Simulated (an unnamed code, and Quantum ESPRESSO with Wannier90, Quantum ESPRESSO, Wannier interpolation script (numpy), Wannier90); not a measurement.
**HfPd: Hall conductivities by two programs**

Aim: run one cell of HfPd through two programs and see how far the Hall conductivities agree.

Calculated with the unnamed code, and Quantum ESPRESSO with Wannier90; PBE, plane waves, spinors with spin–orbit coupling; Wannier interpolation.

In doubt: a PseudoDojo file used here is known to give poor structures and forces (steps 5, 6, 7, 8), which bears on pressures, cells, forces and phonons.

## Step 1: The structure

Symmetry: Pm-3m, No. 221, cubic system. Conventional cell: a = 3.306 Å, b = 3.306 Å, c = 3.306 Å, α = 90.00°, β = 90.00°, γ = 90.00°. Nearest to Hf lie 8 Pd at 2.86 Å. Nearest to Pd lie 8 Hf at 2.86 Å. Farther neighbours are not listed.

As a file:

```cif
data_structure
_symmetry_space_group_name_H-M 'Pm-3m'
_symmetry_Int_Tables_number 221
_cell_length_a 3.3056
_cell_length_b 3.3056
_cell_length_c 3.3056
_cell_angle_alpha 90.000
_cell_angle_beta 90.000
_cell_angle_gamma 90.000
_cell_volume 36.12
loop_
_atom_site_label
_atom_site_type_symbol
_atom_site_symmetry_multiplicity
_atom_site_Wyckoff_symbol
_atom_site_fract_x
_atom_site_fract_y
_atom_site_fract_z
_atom_site_occupancy
Hf1 Hf 1 a 0.00000 0.00000 0.00000 1
Pd1 Pd 1 b 0.50000 0.50000 0.50000 1
```

The cell is taken from the Materials Project. The cell comes from a database of computed structures and need not be a phase that has been made.

## Step 2: The state with spin–orbit coupling, the unnamed code

A spin Hall current needs spin–orbit coupling here, so the states are spinors from the start. The run fixes the density and the energy scale for the windows of the Wannier step. A path through the zone is solved too, as a test for the model.

input.yaml reads:

```yaml
crystal:
  lattice:
    - [3.30558441, 0.0, 0.0]
    - [0.0, 3.30558441, 0.0]
    - [0.0, 0.0, 3.30558441]
  atoms:
    - { symbol: Hf, position: [0.0, 0.0, 0.0] }
    - { symbol: Pd, position: [0.5, 0.5, 0.5] }
kpoints:
  mp_grid: { grid: [6, 6, 6] }
  band_path:
    path:
      - [0.0, 0.0, 0.0]
      - [0.0, 0.5, 0.0]
      - [0.5, 0.5, 0.0]
      - [0.0, 0.0, 0.0]
      - [0.5, 0.5, 0.5]
      - [0.0, 0.5, 0.0]
    npoints: 15
scf:
  occupations: { method: fermi_dirac, width: 0.05 }
  n_extra_bands: 24
  max_iter: 120
hamiltonian:
  xc: pbe
magnetization:
  noncollinear: true
  spin_orbit: true
output:
  write_bands: true
  eigenvalues: true
checkpoint:
  write: ck
```

The run is started by

```sh
$ dft run input.yaml --threads 2 --pin off --max-ram 6144MiB --backend cpu --events-out ev --progress --plain --runs-dir out
```

Numbers of over 12 decimals in the logs are rounded to 6 here.

What it wrote:

```text
scf.n_extra_bands = 24 over 44 filled bands (N_el = 44.0): the run solves 68 bands
Engine: dft, aarch64-unknown-linux-gnu
Pseudopotentials: kind: paw_fr
Pseudopotential: Hf, paw_fr, valence charge 26, recommended cutoff 420 eV (normal), Hf.paw#standard-fr
Pseudopotential: Pd, paw_fr, valence charge 18, recommended cutoff 420 eV (normal), Pd.paw#standard-fr
Functional definition: PBE
[...]
k-point 0: bands = [... 40 lower, 18.0219, 18.0219, 21.9001, 21.9001, 21.9001, 21.9001, 25.5112, 25.5112, ... 20 higher]
  k-point 1: bands = [... 40 lower, 18.0354, 18.0354, 21.5301, 21.5301, 21.9604, 21.9604, 24.0624, 24.0624, ... 20 higher]
  k-point 2: bands = [... 40 lower, 18.1544, 18.1544, 20.7062, 20.7062, 21.2102, 21.2102, 22.6237, 22.6237, ... 20 higher]
  k-point 19: bands = [... 40 lower, 18.9551, 18.9551, 19.0208, 19.0208, 19.0208, 19.0208, 25.9812, 25.9812, ... 20 higher]
[key lines of the parts left out:]
SCF converged after 10 iterations
Magnetization: |M| = 0.0000 μB,  M = (+0.0000, +0.0000, +0.0000) μB
Free energy (F): -22716.075799 eV
Fermi energy:    21.162381 eV
```

Wall time 15 s (2 threads of Arm Neoverse V2, shared host); peak memory 0.51 GiB; 30 s of CPU time.

Numbers from this step:

```yaml
fermi_energy: 21.16 eV
```

The run, held to time reversal, converged; its Fermi energy lies at 21.16 eV on this program's zero.

## Step 3: Wannier functions

Hall sums need up to millions of k-points, far too many to solve directly. Wannier functions carry the Hamiltonian from a coarse mesh to any point. States in the frozen window are kept exactly on the mesh, and the wide outer window gives the s and p orbitals states to project on.

Trial orbitals: Hf 6s, Hf 6p, Hf 5d, Pd 5s, Pd 5p and Pd 4d (36 spinor functions). The windows are counted from the Fermi energy of the run before: outer to 36.1 eV above it, frozen to 3.0 eV.

input.yaml, the sections that differ from step 2:

```yaml
kpoints:
  mp_grid: { grid: [6, 6, 6] }
checkpoint:
  read: ck
output:
  wannier:
    kmesh: [4, 4, 4]
    projections:
      - { species: Hf, l: s, shell: 6 }
      - { species: Hf, l: p, shell: 6 }
      - { species: Hf, l: d, shell: 5 }
      - { species: Pd, l: s, shell: 5 }
      - { species: Pd, l: p, shell: 5 }
      - { species: Pd, l: d, shell: 4 }
    seedname: w
    disentanglement: { window: [12.97, 57.3], frozen_window: [12.97, 24.16] }
# crystal, scf, hamiltonian, magnetization: as in step 2
```

What it wrote:

```text
Hf: the file doesn't list 6p, so it is added from the neutral free atom; the dataset's partial waves leave at most 7.4e-4 of an orbital's norm unspanned inside its sphere
Pd: the file doesn't list 5s, so it is added from the neutral free atom; the dataset's partial waves leave at most 7.1e-5 of an orbital's norm unspanned inside its sphere
[...]
k-point 0: bands = [... 40 lower, 18.0219, 18.0219, 21.9001, 21.9001, 21.9001, 21.9001, 25.5112, 25.5112, ... 20 higher]
  k-point 1: bands = [... 40 lower, 18.0355, 18.0355, 21.5301, 21.5301, 21.9604, 21.9604, 24.0624, 24.0624, ... 20 higher]
  k-point 2: bands = [... 40 lower, 18.1544, 18.1544, 20.7062, 20.7062, 21.2103, 21.2103, 22.6236, 22.6236, ... 20 higher]
  k-point 19: bands = [... 40 lower, 18.9551, 18.9551, 19.0208, 19.0208, 19.0208, 19.0208, 25.9812, 25.9812, ... 20 higher]
[key lines of the parts left out:]
SCF converged after 2 iterations
Magnetization: |M| = 0.0000 μB,  M = (+0.0000, +0.0000, +0.0000) μB
Free energy (F): -22716.075799 eV
Fermi energy:    21.162393 eV
```

It took 27 s on 2 threads; peak memory 0.75 GiB.

The run warns that some states missed the solver's threshold; the test on the path below shows whether that reached the model.

The run wrote the overlaps, projections and energies for the next step.

## Step 4: Interpolation on dense meshes

Now the model is summed over the zone. Several meshes show the convergence; the finer ones use the symmetry of the state to skip equivalent points.

A script picks the subspace from the projections, lowers the spread by a short descent, and takes spin and orbital operators from the orthonormalised projections. Pairs of states closer than 0.02 eV are damped in the spin and orbital sums (the key broadening serves the optics alone). Meshes are rounded to multiples of the Wannier mesh, and the results are averaged over the point group, which imposes its zeros and equalities. The tops of the windows are set anew from the energies on the Wannier mesh. 

berry.in reads:

```
seed = w
model = projections
fermi_energy = 21.16238
temperature = 300
threads = 2
electrons = 14
meshes = 24 24 24  52 52 52  76 76 76
reduce_mesh = true
outer_window = 12.97 55.74
frozen_window = 12.97 24.16
subspace_iterations = 15
spread_steps = 150
start = atomic
broadening = 0.1
bands_file = bands.tsv
path = 0 0 0  0 0.5 0  0.5 0.5 0  0 0 0  0.5 0.5 0.5  0 0.5 0
check_window = 1.5
```

The run is started by

```sh
$ python berry.py berry.in
```

What it wrote:

```text
Wannier interpolation of Berry-phase quantities

 bands 102, functions 36, k-points 64 (4 4 4), neighbours 6
 states in the outer window: 60 to 70; frozen: 16 to 22
 subspace: Omega_I = 33.4496 A^2 after 15 iterations; least singular value of the projections 4.17e-02; spread descent 41 steps; share on the trial orbitals 0.9886
 total spread 54.1318 A^2
   n      centre (A)                     spread (A^2)
   1    0.0000    0.0000    0.0000     1.7956
   2    0.0000    0.0000    0.0000     1.7956
   3    0.0000    0.0000    0.0000     2.4353
   4    0.0000    0.0000    0.0000     2.4353
   5    0.0000    0.0000    0.0000     2.4353
   6    0.0000    0.0000    0.0000     2.4353
[...]
sums are averaged over 96 operations of the point group (48 with time reversal)
 Fermi level of the model for 14 electrons at 300 K: 21.1826 eV (+20 meV from the typed one)

 bands on the path within 1.5 eV of the Fermi level: miss against the run's own, r.m.s. 29.3 meV, largest 116 meV (776 levels)
 model ready after 9 s

 anomalous Hall conductivity at the Fermi level (S/cm)
   mesh            T = 0: yz          zx          xy    |  T: yz          zx          xy       seconds   points summed
   24   24   24          0.0         0.0         0.0  |         0.0         0.0         0.0      16.1     13824
   52   52   52          0.0         0.0         0.0  |         0.0         0.0         0.0       6.4      5376
   76   76   76          0.0         0.0         0.0  |         0.0         0.0         0.0      16.3     14080
 mesh 24 24 24: spin Hall z:xy x:yz y:zx     347.1     347.1     347.1; orbital    3392.3    3392.3    3392.3; Nernst   0.000   0.000   0.000
 mesh 52 52 52: spin Hall z:xy x:yz y:zx     335.3     335.3     335.3; orbital    3395.3    3395.3    3395.3; Nernst   0.000   0.000   0.000
 mesh 76 76 76: spin Hall z:xy x:yz y:zx     339.7     339.7     339.7; orbital    3385.8    3385.8    3385.8; Nernst   0.000   0.000   0.000
 largest part removed by the averaging on the shifted mesh 24 24 24 (noise of model and mesh): ahc 0, shc 27, ohc 60

 at the Fermi level, T = 300 K: states below 14.001, density of states 1.766 /eV a cell
[...]
plasma energies xx yy zz (eV):    6.134    6.134    6.134
[...]
spin Hall conductivity ((hbar/e) S/cm); rows current, columns field
   x         0.0        0.0        0.0
             0.0        0.0      339.7
             0.0     -339.7        0.0
   y         0.0        0.0     -339.7
             0.0        0.0        0.0
           339.7        0.0        0.0
   z         0.0      339.7        0.0
          -339.7        0.0        0.0
             0.0        0.0        0.0
 orbital (atom-centred) Hall conductivity ((hbar/e) S/cm); rows current, columns field
   x         0.0        0.0        0.0
             0.0        0.0     3385.8
             0.0    -3385.8        0.0
   y         0.0        0.0    -3385.8
             0.0        0.0        0.0
          3385.8        0.0        0.0
   z         0.0     3385.8        0.0
         -3385.8        0.0        0.0
             0.0        0.0        0.0
[...]
done after 48 s
```

The job ended after 49 s (2 threads; peak memory 0.36 GiB).

Counting electrons on the dense mesh moves the Fermi energy by +20 meV from the typed one; the mesh and smearing of the self-consistent run and the miss of the model all enter. All sums of the script use the moved value.

The model follows the run's bands within 1.5 eV of the Fermi energy to 29 meV r.m.s. and 116 meV at worst, inside the 50 and 400 meV that were set as limits.

On the meshes from coarse to fine the spin Hall component z:xy at 300 K reads 347, 335 and 340 (hbar/e) S/cm. The last step changes it by about 1 %, so at the Fermi energy the sum has settled for this model.

T = 300 K, mesh [76, 76, 76]. Table of spin Hall conductivity, z:xy = x:yz = y:zx by shift of the Fermi energy, zero at the neutral filling:

shift of the Fermi energy (eV), spin Hall conductivity, z:xy = x:yz = y:zx ((hbar/e) S/cm) and a bar from the least value:
```
    -1.50        990 ##############################
    -1.40        862 ############################
    -1.35        702 #########################
    -1.25        488 ######################
    -1.20        428 #####################
    -1.10        330 ###################
    -1.00        280 ##################
    -0.95        268 ##################
    -0.85        268 ##################
    -0.75        287 ##################
    -0.70        303 ###################
    -0.60        343 ###################
    -0.55        363 ####################
    -0.45        392 ####################
    -0.35        403 ####################
    -0.30        406 ####################
    -0.20        402 ####################
    -0.10        380 ####################
    -0.05        365 ####################
     0.00        340 ###################
     0.05        315 ###################
     0.10        281 ##################
     0.20        208 #################
     0.30        129 ################
     0.35         82 ###############
     0.45        -33 #############
     0.55       -248 #########
     0.60       -369 #######
     0.70       -529 #####
     0.75       -572 ####
     0.85       -596 ####
     0.95       -567 ####
     1.00       -520 #####
     1.10       -420 ######
     1.20       -460 ######
     1.25       -525 #####
     1.35       -630 ###
     1.40       -676 ##
     1.50       -808
```

## Step 5: SCF on spinors, Quantum ESPRESSO

The second program starts from the same cell.

scf.in reads:

```
&control
  calculation = 'scf', prefix = 'w', outdir = './tmp', pseudo_dir = './pseudo'
/
&system
  ibrav = 0, nat = 2, ntyp = 2
  ecutwfc = 70
  occupations = 'smearing', smearing = 'fd', degauss = 0.003675
  nbnd = 55
  noncolin = .true., lspinorb = .true.
/
&electrons
  conv_thr = 1e-09, mixing_beta = 0.4, mixing_mode = 'plain', electron_maxstep = 100
/
CELL_PARAMETERS angstrom
 3.30558441 0.00000000 0.00000000
 0.00000000 3.30558441 0.00000000
 0.00000000 0.00000000 3.30558441
ATOMIC_SPECIES
 Hf 1.0 Hf.upf
 Pd 1.0 Pd.upf
ATOMIC_POSITIONS crystal
 Hf 0.00000000 0.00000000 0.00000000
 Pd 0.50000000 0.50000000 0.50000000
K_POINTS automatic
 6 6 6 0 0 0
```

The run is started by

```sh
$ OMP_NUM_THREADS=1 mpirun -n 2 pw.x -nk 2 -in scf.in > scf.out
```

What it wrote:

```text
[excerpt: banner, timings and solver notes left out]
Program PWSCF v.7.5 starts
     bravais-lattice index     =            0
     lattice parameter (alat)  =       6.2466  a.u.
     unit-cell volume          =     243.7482 (a.u.)^3
     number of atoms/cell      =            2
     number of atomic types    =            2
     number of electrons       =        30.00
     number of Kohn-Sham states=           55
[...]
Called by electrons:
     Called by c_bands:
     Called by *egterg:
     Called by h_psi:
     General routines
     Parallel routines
=------------------------------------------------------------------------------=
   JOB DONE.
=------------------------------------------------------------------------------=
=------------------------------------------------------------------------------=
   JOB DONE.
=------------------------------------------------------------------------------=
[key lines of the parts left out:]
!    total energy              =    -384.11568971 Ry
the Fermi energy is    17.8967 ev
convergence has been achieved in  12 iterations
```

This step gave:

* Fermi energy: 17.90 eV

The run, held to time reversal, converged; its Fermi energy lies at 17.90 eV on this program's zero.

## Step 6: States on the Wannier mesh

This interface needs every point of a uniform mesh, without symmetry, and many empty states for the outer window.

nscf.in reads:

```
&control
  calculation = 'nscf', prefix = 'w', outdir = './tmp', pseudo_dir = './pseudo', verbosity = 'low'
/
&system
  ibrav = 0, nat = 2, ntyp = 2
  ecutwfc = 70
  occupations = 'smearing', smearing = 'fd', degauss = 0.003675
  nbnd = 90
  noncolin = .true., lspinorb = .true.
  nosym = .true., noinv = .true.
/
&electrons
  conv_thr = 1e-09, mixing_beta = 0.4, mixing_mode = 'plain', electron_maxstep = 100, diago_full_acc = .true.
/
CELL_PARAMETERS angstrom
 3.30558441 0.00000000 0.00000000
 0.00000000 3.30558441 0.00000000
 0.00000000 0.00000000 3.30558441
ATOMIC_SPECIES
 Hf 1.0 Hf.upf
 Pd 1.0 Pd.upf
ATOMIC_POSITIONS crystal
 Hf 0.00000000 0.00000000 0.00000000
 Pd 0.50000000 0.50000000 0.50000000
K_POINTS crystal
64
 0.0000000000 0.0000000000 0.0000000000 0.01562500
 0.0000000000 0.0000000000 0.2500000000 0.01562500
 0.0000000000 0.0000000000 0.5000000000 0.01562500
 ... (the rest of the uniform mesh)
```

The run is started by

```sh
$ OMP_NUM_THREADS=1 mpirun -n 2 pw.x -nk 2 -in nscf.in > nscf.out
```

What it wrote:

```text
[excerpt: banner, timings and solver notes left out]
[banner, memory and clock lines left out]
     bravais-lattice index     =            0
     lattice parameter (alat)  =       6.2466  a.u.
     unit-cell volume          =     243.7482 (a.u.)^3
     number of atoms/cell      =            2
     number of atomic types    =            2
     number of electrons       =        30.00
     number of Kohn-Sham states=           90
     kinetic-energy cutoff     =      70.0000  Ry
     charge density cutoff     =     280.0000  Ry
[...]
37.3673  37.3673  43.7241  43.7241  44.0064  44.0064  44.0696  44.0696
    44.4801  44.4801  44.6431  44.6431  44.7541  44.7541  46.2649  46.2649
    50.2210  50.2210  50.2753  50.2753  53.7916  53.7916  53.8929  53.8929
    54.9760  54.9760  57.3395  57.3395  57.9952  57.9952  58.1232  58.1232
    58.2770  58.2770
     the Fermi energy is    18.0936 ev
     (compare with:    17.8967 eV, computed in scf)
     XML data file, pseudopotentials, collected wavefunctions
```

## Step 7: The interface to Wannier90

Overlaps between neighbouring points give spreads and the position operator; the spin matrices serve the spin current.

pw2wan.in reads:

```
&inputpp
  outdir = './tmp', prefix = 'w', seedname = 'w'
  write_mmn = .true., write_amn = .true., write_spn = .true., spn_formatted = .true.
/
```

The run is started by

```sh
$ OMP_NUM_THREADS=1 mpirun -n 2 pw2wannier90.x -in pw2wan.in > pw2wannier90.out
```

What it wrote:

```text
[excerpt: banner, timings and solver notes left out]
[banner, memory and clock lines left out]
     Reading nscf_save data
     ./tmp/w.save/
     IMPORTANT: XC functional enforced from input :
     Exchange-correlation= PBE
                           (   1   4   3   4   0   0   0)
     Any further DFT definition will be discarded
     Please, verify this is what you really want
     Reading collected, re-writing distributed wavefunctions
      Spin CASE ( non-collinear )
  Wannier mode is: standalone
  -----------------
  *** Reading nnkp
  -----------------
[...]
0.000000    0.000000    0.000000  1  1  1    1.000000
[... cut ...]
  *** Compute  A projections
  Number of local k points =       64
  AMN calculated
  ---------------
  *** Compute  M
  ---------------
  Number of local k points =       64
  MMN calculated
  ------------------
  *** Compute  Spin
  ------------------
  Number of local k points =       64
  SPIN calculated
  *** Orbital terms are not computed
  *** SHC terms are not computed
  ----------------
  *** Write bands
  ----------------
  *** Plot info is not printed
  *** Parity info is not printed
  ------------
  *** Stop pp
  ------------
     Internal routines:
     Internal routines:
```

## Step 8: Wannier90

Wannier90 first disentangles the subspace, then fixes the gauge.

w.win reads:

```
num_wann = 36
num_bands = 74
exclude_bands = 1-16
dis_win_max = 56.3
dis_froz_max = 20.9
dis_num_iter = 200
dis_conv_tol = 1e-7
dis_mix_ratio = 0.8
num_iter = 200
conv_tol = 1e-6
conv_window = 4
num_print_cycles = 50
guiding_centres = true
spinors = true
spn_formatted = true
write_u_matrices = true
begin projections
f=0.000000,0.000000,0.000000:s;p;d
f=0.500000,0.500000,0.500000:s;p;d
end projections
begin unit_cell_cart
ang
 3.30558441 0.00000000 0.00000000
 0.00000000 3.30558441 0.00000000
 0.00000000 0.00000000 3.30558441
end unit_cell_cart
begin atoms_frac
Hf 0.00000000 0.00000000 0.00000000
Pd 0.50000000 0.50000000 0.50000000
end atoms_frac
mp_grid = 4 4 4
begin kpoints
 0.0000000000 0.0000000000 0.0000000000
 0.0000000000 0.0000000000 0.2500000000
 0.0000000000 0.0000000000 0.5000000000
 ... (the rest of the uniform mesh)
end kpoints
```

The run is started by

```sh
$ OMP_NUM_THREADS=1 mpirun -n 2 wannier90.x w > wannier90.out
```

What it wrote:

```text
[excerpt: banners, tables of k-points and intermediate centres left out]
                                    SYSTEM
                                    ------
                              Lattice Vectors (Ang)
                    a_1     3.305584   0.000000   0.000000
                    a_2     0.000000   3.305584   0.000000
                    a_3     0.000000   0.000000   3.305584
                   Unit Cell Volume:      36.11975  (Ang^3)
                        Reciprocal-Space Vectors (Ang^-1)
                    b_1     1.900779   0.000000   0.000000
[...]
 All done: wannier90 exiting
```

Numbers from this step:

* gauge-invariant spread: 32.05 Å²
* diagonal spread: 0.002119 Å²
* off-diagonal spread: 6.652 Å²
* total spread: 38.71 Å²

Interpolated by postw90 (geninterp) along a path through the zone, the model misses the run's bands near the Fermi energy by 19 meV r.m.s. (88 meV at most).

(Part 1 of 2 ends here.)

[Logs and program files are shortened in this print: banners, set-up blocks, solver, clock and traceback lines can be left out without a mark of their own.]

[Logs are printed without paths, hosts, clocks, repeated set-up lines and the standing remarks that a program may print on its own settings, such as how far it seeks lower states.]

[Hosts, paths, dates, database ids (printed as entryN), source tags and the programs' standing remarks are cut or masked in the printed files.]

[Where a cell is said to come from a database of computed structures, the database is the Materials Project.]

[Lattice constants of own cells that a recipe calls measured were typed without a cited source.]
